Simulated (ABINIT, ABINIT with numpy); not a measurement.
# Zero-point renormalisation of the gap of BeTe by perturbation theory, part 2 of 3

Wanted: Fan–Migdal and Debye–Waller terms at the band edges of BeTe, and their convergence with the wavevector mesh.

ABINIT 10.8.3; DFT LDA, scalar-relativistic, plane waves, PseudoDojo norm-conserving pseudopotentials.

So far. Step 8 (The electron–phonon self-energy, k-mesh 9×9×6, fine …): On the mass shell the zero-point shift moves by +7 meV from the mesh before. The relaxed cell has a = 3.915, c = 6.463 Å (conventional setting).

## (9) The electron–phonon self-energy, k-mesh 12×12×8, fine mesh 12×12×8

A denser mesh for the sum, with the potentials interpolated from the coarse one.

Input file eph_q12.abi:

```
# electron-phonon self-energy
optdriver 7
eph_task 4
getddb_filepath "merged_DDB"
getdvdb_filepath "merged_DVDB"
getwfk_filepath "nscf12_30o_WFK"
getpot_filepath "gso_POT"
ddb_ngqpt 3 3 2
eph_ngqpt_fine 12 12 8
eph_stern 1
eph_intmeth 1
zcut 0.01 eV
tmesh 0.0 100.0 9
gw_qprange 0
symsigma 1
eph_frohl_ntheta 12
nfreqsp 241
freqspmax 2.4 eV
prtphdos 0
mixprec 1
boxcutmin 1.1
tolwfr 1.0d-14

# basis, mesh and filling
ecut 44.0
ngkpt 12 12 8
nshiftk 1
shiftk 0.0 0.0 0.0
istwfk *1
occopt 1
nband 30
nstep 100
diemac 9.0
prtebands 0
prtgsr 0

# cell and atoms
acell 3*1.0 Angstrom
rprim 
    3.915070707 0.0 0.0
    -1.957535356 3.390550689 0.0
    0.0 0.0 6.463300441
ntypat 2
znucl 4 52
natom 4
typat 1 1 2 2
xred 
    0.6666666667 0.3333333333 0.500724133
    0.3333333333 0.6666666667 0.000724133
    0.6666666667 0.3333333333 0.874276867
    0.3333333333 0.6666666667 0.374276867
pp_dirpath "./pseudo"
pseudos "Be.upf, Te.upf"
```

On the command line:

```bash
$ OMP_NUM_THREADS=1 mpirun -n 8 abinit eph_q12.abi > eph_q12.log
```

Numbers of over 12 decimals in the logs are rounded to 6 here.

The log of the run:

```text
- input  file    -> eph_q12.abi
- output file    -> eph_q12.abo
- root for input  files -> eph_q12i
- root for output files -> eph_q12o

 Symmetries : space group P6_3 m c (#186); Bravais hP (primitive hexag.)
================================================================================
 Values of the parameters that define the memory need of the present run
     intxc =       0    ionmov =       0      iscf =       7    lmnmax =       6
     lnmax =       6     mgfft =      45  mpssoang =       3    mqgrid =    3648
[...]
typat      1  1  2  2
           xangst      1.9575353527E+00  1.1301835630E+00  3.2363305096E+00
[...]
xcart      3.6992056983E+00  2.1357374061E+00  6.1157783161E+00
[...]
xred      6.6666666667E-01  3.3333333333E-01  5.0072413300E-01
[...]
6.6666666667E-01  3.3333333333E-01  8.7427686700E-01
                       3.3333333333E-01  6.6666666667E-01  3.7427686700E-01
             zcut      3.67493222E-04 Hartree
            znucl        4.00000   52.00000

================================================================================
```

Run time: 71 s. Hardware: 8 MPI ranks of Arm Neoverse V2, shared host; peak memory 0.29 GiB; 9.4 min of CPU time.

Bands 1 to 20 are filled; E_QP and Z are left blank where the level sits near a pole and the linearised equation fails. Self energy, by row:

```csv
T (K),k1,k2,k3,band,E_KS (eV),E_QP (eV),E_QP - E_KS (eV),Re Sigma(E_KS) (eV),Im Sigma(E_KS) (eV),Z,Fan-Migdal (eV),Debye-Waller (eV)
0,0,0,0,19,4.488,4.518,0.029,0.031,-0.001,0.937,0.002,0.029
0,0,0,0,20,4.488,4.518,0.029,0.031,-0.001,0.937,0.002,0.029
0,0,0,0,21,7.341,-,-,-0.081,-0.03,-,-1.502,1.42
300,0,0,0,19,4.488,4.549,0.061,0.069,-0.003,0.886,-0.222,0.291
300,0,0,0,20,4.488,4.549,0.061,0.069,-0.003,0.886,-0.222,0.291
300,0,0,0,21,7.341,7.234,-0.107,-0.206,-0.088,0.516,-3.895,3.688
600,0,0,0,19,4.488,4.596,0.107,0.125,-0.008,0.863,-0.468,0.593
600,0,0,0,20,4.488,4.596,0.107,0.125,-0.008,0.863,-0.468,0.593
600,0,0,0,21,7.341,-,-,-0.376,-0.165,-,-7.208,6.832
0,0.3333,0.3333,0,20,1.387,-,-,0,-0.036,-,0.008,-0.007
0,0.3333,0.3333,0,21,6.573,6.518,-0.055,-0.06,-0.001,0.923,-0.261,0.202
300,0.3333,0.3333,0,20,1.387,-,-,0.008,-0.064,-,-0.116,0.123
300,0.3333,0.3333,0,21,6.573,6.479,-0.094,-0.111,-0.002,0.849,-1.306,1.195
600,0.3333,0.3333,0,20,1.387,-,-,0.007,-0.114,-,-0.258,0.265
600,0.3333,0.3333,0,21,6.573,6.424,-0.148,-0.195,-0.006,0.761,-2.579,2.384
```

Non-adiabatic Allen-Heine-Cardona theory, fixed cell. The shift of the fundamental gap, on the mass shell by temperature:

```csv
temperature (K),"shift of the fundamental gap, on the mass shell (meV)"
0,-91
100,-107
200,-139
300,-180
400,-225
500,-271
600,-320
700,-369
800,-419
```

On the mass shell the zero-point shift moves by +3 meV from the mesh before.

## (10) Bands for the sum, k-mesh 18×18×12

Against step 5, at the same geometry, the k-mesh changes.

Input file nscf18_30.abi:

```
# bands on the mesh of the sum
iscf -2
getden_filepath "gso_DEN"
tolwfr 1.0d-16
nbdbuf 4
prtwf 1

# basis, mesh and filling
ecut 44.0
ngkpt 18 18 12
nshiftk 1
shiftk 0.0 0.0 0.0
istwfk *1
occopt 1
nband 34
nstep 100
diemac 9.0
prtebands 0
prtgsr 0

# cell and atoms
acell 3*1.0 Angstrom
rprim 
    3.915070707 0.0 0.0
    -1.957535356 3.390550689 0.0
    0.0 0.0 6.463300441
ntypat 2
znucl 4 52
natom 4
typat 1 1 2 2
xred 
    0.6666666667 0.3333333333 0.500724133
    0.3333333333 0.6666666667 0.000724133
    0.6666666667 0.3333333333 0.874276867
    0.3333333333 0.6666666667 0.374276867
pp_dirpath "./pseudo"
pseudos "Be.upf, Te.upf"
```

The mesh is denser.

On the command line:

```bash
$ OMP_NUM_THREADS=1 mpirun -n 8 abinit nscf18_30.abi > nscf18_30.log
```

The log of the run:

```text
- input  file    -> nscf18_30.abi
- output file    -> nscf18_30.abo
- root for input  files -> nscf18_30i
- root for output files -> nscf18_30o

 Symmetries : space group P6_3 m c (#186); Bravais hP (primitive hexag.)
================================================================================
 Values of the parameters that define the memory need of the present run
     intxc =       0    ionmov =       0      iscf =      -2    lmnmax =       6
     lnmax =       6     mgfft =      75  mpssoang =       3    mqgrid =    3648
[...]
[...]
                       outvars : Printing only first  50 k-points.
           xangst      1.9575353527E+00  1.1301835630E+00  3.2363305096E+00
[...]
xcart      3.6992056983E+00  2.1357374061E+00  6.1157783161E+00
[...]
xred      6.6666666667E-01  3.3333333333E-01  5.0072413300E-01
[...]
6.6666666667E-01  3.3333333333E-01  8.7427686700E-01
                       3.3333333333E-01  6.6666666667E-01  3.7427686700E-01
            znucl        4.00000   52.00000

================================================================================
```

Wall time 3.1 min (8 MPI ranks); peak memory 0.22 GiB.

## (11) Self-energy, k-mesh 18×18×12, fine mesh 18×18×12

A denser mesh for the sum, with the potentials interpolated from the coarse one.

eph_q18.abi, as its differences from eph_q12.abi of step 9:

```diff
@@ -5,6 +5,6 @@
 getdvdb_filepath "merged_DVDB"
-getwfk_filepath "nscf12_30o_WFK"
+getwfk_filepath "nscf18_30o_WFK"
 getpot_filepath "gso_POT"
 ddb_ngqpt 3 3 2
-eph_ngqpt_fine 12 12 8
+eph_ngqpt_fine 18 18 12
 eph_stern 1
@@ -25,3 +25,3 @@
 ecut 44.0
-ngkpt 12 12 8
+ngkpt 18 18 12
 nshiftk 1
```

On the command line:

```bash
$ OMP_NUM_THREADS=1 mpirun -n 8 abinit eph_q18.abi > eph_q18.log
```

The log of the run:

```text
- input  file    -> eph_q18.abi
- output file    -> eph_q18.abo
- root for input  files -> eph_q18i
- root for output files -> eph_q18o

 Symmetries : space group P6_3 m c (#186); Bravais hP (primitive hexag.)
================================================================================
 Values of the parameters that define the memory need of the present run
     intxc =       0    ionmov =       0      iscf =       7    lmnmax =       6
     lnmax =       6     mgfft =      45  mpssoang =       3    mqgrid =    3648
[...]
typat      1  1  2  2
           xangst      1.9575353527E+00  1.1301835630E+00  3.2363305096E+00
[...]
xcart      3.6992056983E+00  2.1357374061E+00  6.1157783161E+00
[...]
xred      6.6666666667E-01  3.3333333333E-01  5.0072413300E-01
[...]
6.6666666667E-01  3.3333333333E-01  8.7427686700E-01
                       3.3333333333E-01  6.6666666667E-01  3.7427686700E-01
             zcut      3.67493222E-04 Hartree
            znucl        4.00000   52.00000

================================================================================
```

Run time: 3.5 min. Hardware: 8 MPI ranks; peak memory 0.6 GiB.

Bands 1 to 20 are filled; E_QP and Z are left blank where the level sits near a pole and the linearised equation fails. Self energy, by row:

```csv
T (K),k1,k2,k3,band,E_KS (eV),E_QP (eV),E_QP - E_KS (eV),Re Sigma(E_KS) (eV),Im Sigma(E_KS) (eV),Z,Fan-Migdal (eV),Debye-Waller (eV)
0,0,0,0,19,4.488,4.517,0.029,0.031,-0.001,0.93,0.001,0.029
0,0,0,0,20,4.488,4.517,0.029,0.031,-0.001,0.93,0.001,0.029
0,0,0,0,21,7.341,7.28,-0.06,-0.074,-0.02,0.815,-1.496,1.422
300,0,0,0,19,4.488,4.544,0.056,0.069,-0.003,0.812,-0.228,0.297
300,0,0,0,20,4.488,4.544,0.056,0.069,-0.003,0.812,-0.228,0.297
300,0,0,0,21,7.341,7.202,-0.139,-0.217,-0.073,0.641,-3.962,3.745
600,0,0,0,19,4.488,4.57,0.081,0.123,-0.007,0.663,-0.482,0.605
600,0,0,0,20,4.488,4.57,0.081,0.123,-0.007,0.663,-0.482,0.605
600,0,0,0,21,7.341,-,-,-0.406,-0.142,-,-7.353,6.947
0,0.3333,0.3333,0,20,1.387,-,-,-0.025,-0.035,-,-0.017,-0.007
0,0.3333,0.3333,0,21,6.573,6.518,-0.054,-0.059,-0.001,0.923,-0.261,0.202
300,0.3333,0.3333,0,20,1.387,1.354,-0.032,-0.044,-0.065,0.738,-0.17,0.127
300,0.3333,0.3333,0,21,6.573,6.48,-0.092,-0.111,-0.003,0.831,-1.33,1.218
600,0.3333,0.3333,0,20,1.387,-,-,-0.074,-0.111,-,-0.346,0.271
600,0.3333,0.3333,0,21,6.573,6.434,-0.139,-0.197,-0.006,0.703,-2.629,2.432
```

Non-adiabatic Allen-Heine-Cardona theory, fixed cell. Table of shift of the fundamental gap, on the mass shell by temperature:

```csv
temperature (K),"shift of the fundamental gap, on the mass shell (meV)"
0,-90
100,-107
200,-139
300,-180
400,-225
500,-272
600,-320
700,-369
800,-419
```

On the mass shell the zero-point shift moves by +1 meV from the mesh before.

## (12) Self-energy on 18×18×12, no Fröhlich term, k-mesh 18×18×12, fine mesh 18×18×12

eph_q18-nofrohl.abi, as its differences from eph_q18.abi of step 11:

```diff
@@ -15,3 +15,3 @@
 symsigma 1
-eph_frohl_ntheta 12
+eph_frohl_ntheta 0
 nfreqsp 241
```

On the command line:

```bash
$ OMP_NUM_THREADS=1 mpirun -n 8 abinit eph_q18-nofrohl.abi > eph_q18-nofrohl.log
```

The log of the run:

```text
- input  file    -> eph_q18-nofrohl.abi
- output file    -> eph_q18-nofrohl.abo
- root for input  files -> eph_q18-nofrohli
- root for output files -> eph_q18-nofrohlo

 Symmetries : space group P6_3 m c (#186); Bravais hP (primitive hexag.)
================================================================================
 Values of the parameters that define the memory need of the present run
     intxc =       0    ionmov =       0      iscf =       7    lmnmax =       6
     lnmax =       6     mgfft =      45  mpssoang =       3    mqgrid =    3648
[...]
typat      1  1  2  2
           xangst      1.9575353527E+00  1.1301835630E+00  3.2363305096E+00
[...]
xcart      3.6992056983E+00  2.1357374061E+00  6.1157783161E+00
[...]
xred      6.6666666667E-01  3.3333333333E-01  5.0072413300E-01
[...]
6.6666666667E-01  3.3333333333E-01  8.7427686700E-01
                       3.3333333333E-01  6.6666666667E-01  3.7427686700E-01
             zcut      3.67493222E-04 Hartree
            znucl        4.00000   52.00000

================================================================================
```

Wall time 3.4 min (8 MPI ranks); peak memory 0.6 GiB.

This step gave:

```yaml
zero_point_shift_linearised: -77 meV
zero_point_shift_on_the_mass_shell: -84 meV
valence_shift: 28 meV, on the mass shell, 0 K
conduction_shift: -56 meV, on the mass shell, 0 K
gap_shift_at_300_k: -173 meV
```

Bands 1 to 20 are filled; E_QP and Z are left blank where the level sits near a pole and the linearised equation fails. Self energy, by row:

```csv
T (K),k1,k2,k3,band,E_KS (eV),E_QP (eV),E_QP - E_KS (eV),Re Sigma(E_KS) (eV),Im Sigma(E_KS) (eV),Z,Fan-Migdal (eV),Debye-Waller (eV)
0,0,0,0,19,4.488,4.514,0.026,0.028,-0.001,0.93,-0.002,0.029
0,0,0,0,20,4.488,4.514,0.026,0.028,-0.001,0.93,-0.002,0.029
0,0,0,0,21,7.341,7.283,-0.057,-0.071,-0.02,0.815,-1.492,1.422
300,0,0,0,19,4.488,4.541,0.053,0.065,-0.003,0.812,-0.231,0.297
300,0,0,0,20,4.488,4.541,0.053,0.065,-0.003,0.812,-0.231,0.297
300,0,0,0,21,7.341,7.204,-0.137,-0.213,-0.073,0.641,-3.959,3.745
600,0,0,0,19,4.488,4.568,0.079,0.119,-0.007,0.663,-0.485,0.605
600,0,0,0,20,4.488,4.568,0.079,0.119,-0.007,0.663,-0.485,0.605
600,0,0,0,21,7.341,-,-,-0.403,-0.142,-,-7.349,6.947
0,0.3333,0.3333,0,20,1.387,-,-,-0.028,-0.035,-,-0.021,-0.007
0,0.3333,0.3333,0,21,6.573,6.522,-0.051,-0.056,-0.001,0.923,-0.258,0.202
300,0.3333,0.3333,0,20,1.387,1.352,-0.035,-0.047,-0.065,0.738,-0.174,0.127
300,0.3333,0.3333,0,21,6.573,6.483,-0.09,-0.108,-0.003,0.831,-1.326,1.218
600,0.3333,0.3333,0,20,1.387,-,-,-0.078,-0.111,-,-0.349,0.271
600,0.3333,0.3333,0,21,6.573,6.437,-0.136,-0.194,-0.006,0.703,-2.626,2.432
```

Non-adiabatic Allen-Heine-Cardona theory, fixed cell. Shift of the fundamental gap, on the mass shell against temperature:

```csv
temperature (K),"shift of the fundamental gap, on the mass shell (meV)"
0,-84
100,-99
200,-132
300,-173
400,-218
500,-265
600,-313
700,-363
800,-412
```

This run: without the analytic Froehlich term at the zone centre.

Side by side:

```csv
quantity,this run,reference run on the same mesh,difference
zero-point shift on the mass shell (meV),-84,-90,6
"valence shift (meV, on the mass shell, 0 K)",28,31,-3
"conduction shift (meV, on the mass shell, 0 K)",-56,-59,3
gap shift at 300 K (meV),-173,-180,7
```

One result that differs is the valence shift, 28 meV, on the mass shell, 0 K against 31 meV, on the mass shell, 0 K.

## (13) Convergence with the mesh

This step: DFT LDA, scalar-relativistic, plane waves, PseudoDojo norm-conserving pseudopotentials (ABINIT with numpy post-processing).

Hardware: a CPU of Arm Neoverse V2, shared host.

Fundamental gap on each mesh; potentials interpolated from the coarse mesh. Series, by row:

```csv
mesh of the sum,Kohn-Sham gap (eV),"zero-point shift, linearised quasiparticle equation (meV)",zero-point shift on the mass shell (meV),the same without the Froehlich term at the zone centre (meV),shift at 300 K on the mass shell (meV),CPU time with the phonons (s)
3x3x2,2.085,-82,-120,-123,-153,16905
6x6x4,2.085,-89,-101,-86,-180,17074
9x9x6,2.085,-86,-94,-81,-178,17385
12x12x8,2.085,-84,-91,-82,-180,17900
18x18x12,2.085,-83,-90,-84,-180,19946
```

(Part 2 of 3 ends here.)

[Launcher and loader lines and one remark on files are left out of these logs.]

[Logs are printed without paths, hosts, clocks, repeated set-up lines and the standing remarks that a program may print on its own settings, such as how far it seeks lower states.]

[Hosts, paths, dates, database ids (printed as entryN), source tags and the programs' standing remarks are cut or masked in the printed files.]
